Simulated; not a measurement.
## AlV4S8 (F-43m): heat capacity C_V against temperature, fitted and tested on a withheld row

System: AlV4S8 (F-43m), 1 Al, 4 V and 8 S in the cell. Cell as run: a = 6.722, b = 6.722, c = 6.722 Å, angles 60.0, 60.0, 60.0°, 13 atoms. From the study “Lattice dynamics of AlV4S8 (F-43m)”.

Method: DFT PBEsol, scalar-relativistic, plane waves, PAW; PAW set soft_1. Settings shared by all rows: cutoff 420 eV, 6×6×6 k-mesh, 2×2×2 q-mesh, Methfessel-Paxton occupations, smearing width 0.2 eV, PAW set soft 1. Some magnetic starts kept moments in single points, but the one carried on lost them, and the others were not relaxed, so the runs shown are non-magnetic; if the real compound is magnetic, its cell and modes can differ much. The phonon runs are without spin polarisation, although the cell has an odd electron count. These are harmonic frequencies at zero temperature: anharmonic shifts, linewidths and thermal expansion are left out.

Harmonic thermodynamic functions per atom, from the density of states. Interpolated from a 2×2×2 q mesh.

The table, with one value held back:

```csv
temperature (K),heat capacity C_V (J/mol-atom/K)
0,0.00
50,2.96
100,9.40
200,17.89
300,?
400,22.74
500,23.49
600,23.92
700,24.18
800,24.36
900,24.48
1000,24.56
```

Fit the rows given and predict the heat capacity C_V at temperature = 300 K.

**Law.** At high temperature the harmonic heat capacity approaches 3R as C_V = 3R (1 − Θ²/20T² + b/T⁴), a parabola in 1/T², with Θ the second-moment Debye temperature. Only rows above 0.85 × 3R are used. In symbols, C_V = c0 + c1 w + c2 w², w = 10⁴/T², with heat capacity C_V in J/mol-atom/K.

**Fit.** Least squares on 7 rows gives c0 = 24.9393, c1 = -37.9852 and c2 = 44.6591.

```csv
temperature (K),w,computed,fit,computed − fit
400,0.0625,22.74,22.740,0.000
500,0.04,23.49,23.491,-0.001
600,0.027778,23.92,23.919,0.001
700,0.020408,24.18,24.183,-0.003
800,0.015625,24.36,24.357,0.003
900,0.012346,24.48,24.477,0.003
1000,0.01,24.56,24.564,-0.004
```

The intercept, 24.94, stands against 3R = 24.94 J/(mol K). From the linear term, Θ = √(−20 × 10⁴ c1 / c0) = 552 K.

**Prediction.** At temperature = 300 K, w = 0.11111, so the law predicts 21.270 J/mol-atom/K. The computed value is 21.27 J/mol-atom/K, within one unit of its last digit of the prediction. The row lies beyond the fitted rows, so this is an extrapolation. The miss is of the size of the rounding of the printed values.

The run (DFPT phonons, PBEsol, AlV4S8, 13 atoms, k-mesh 6×6×6, cutoff 420 eV, q-mesh 2×2×2) took 9 s on 1 × NVIDIA GB200 (shared by up to 2 runs) with 16 threads of Arm Neoverse V2, shared host.

[Logs are printed without paths, hosts, clocks, repeated set-up lines and the standing remarks that a program may print on its own settings, such as how far it seeks lower states.]

[Hosts, paths, dates, database ids (printed as entryN), source tags and the programs' standing remarks are cut or masked in the printed files.]
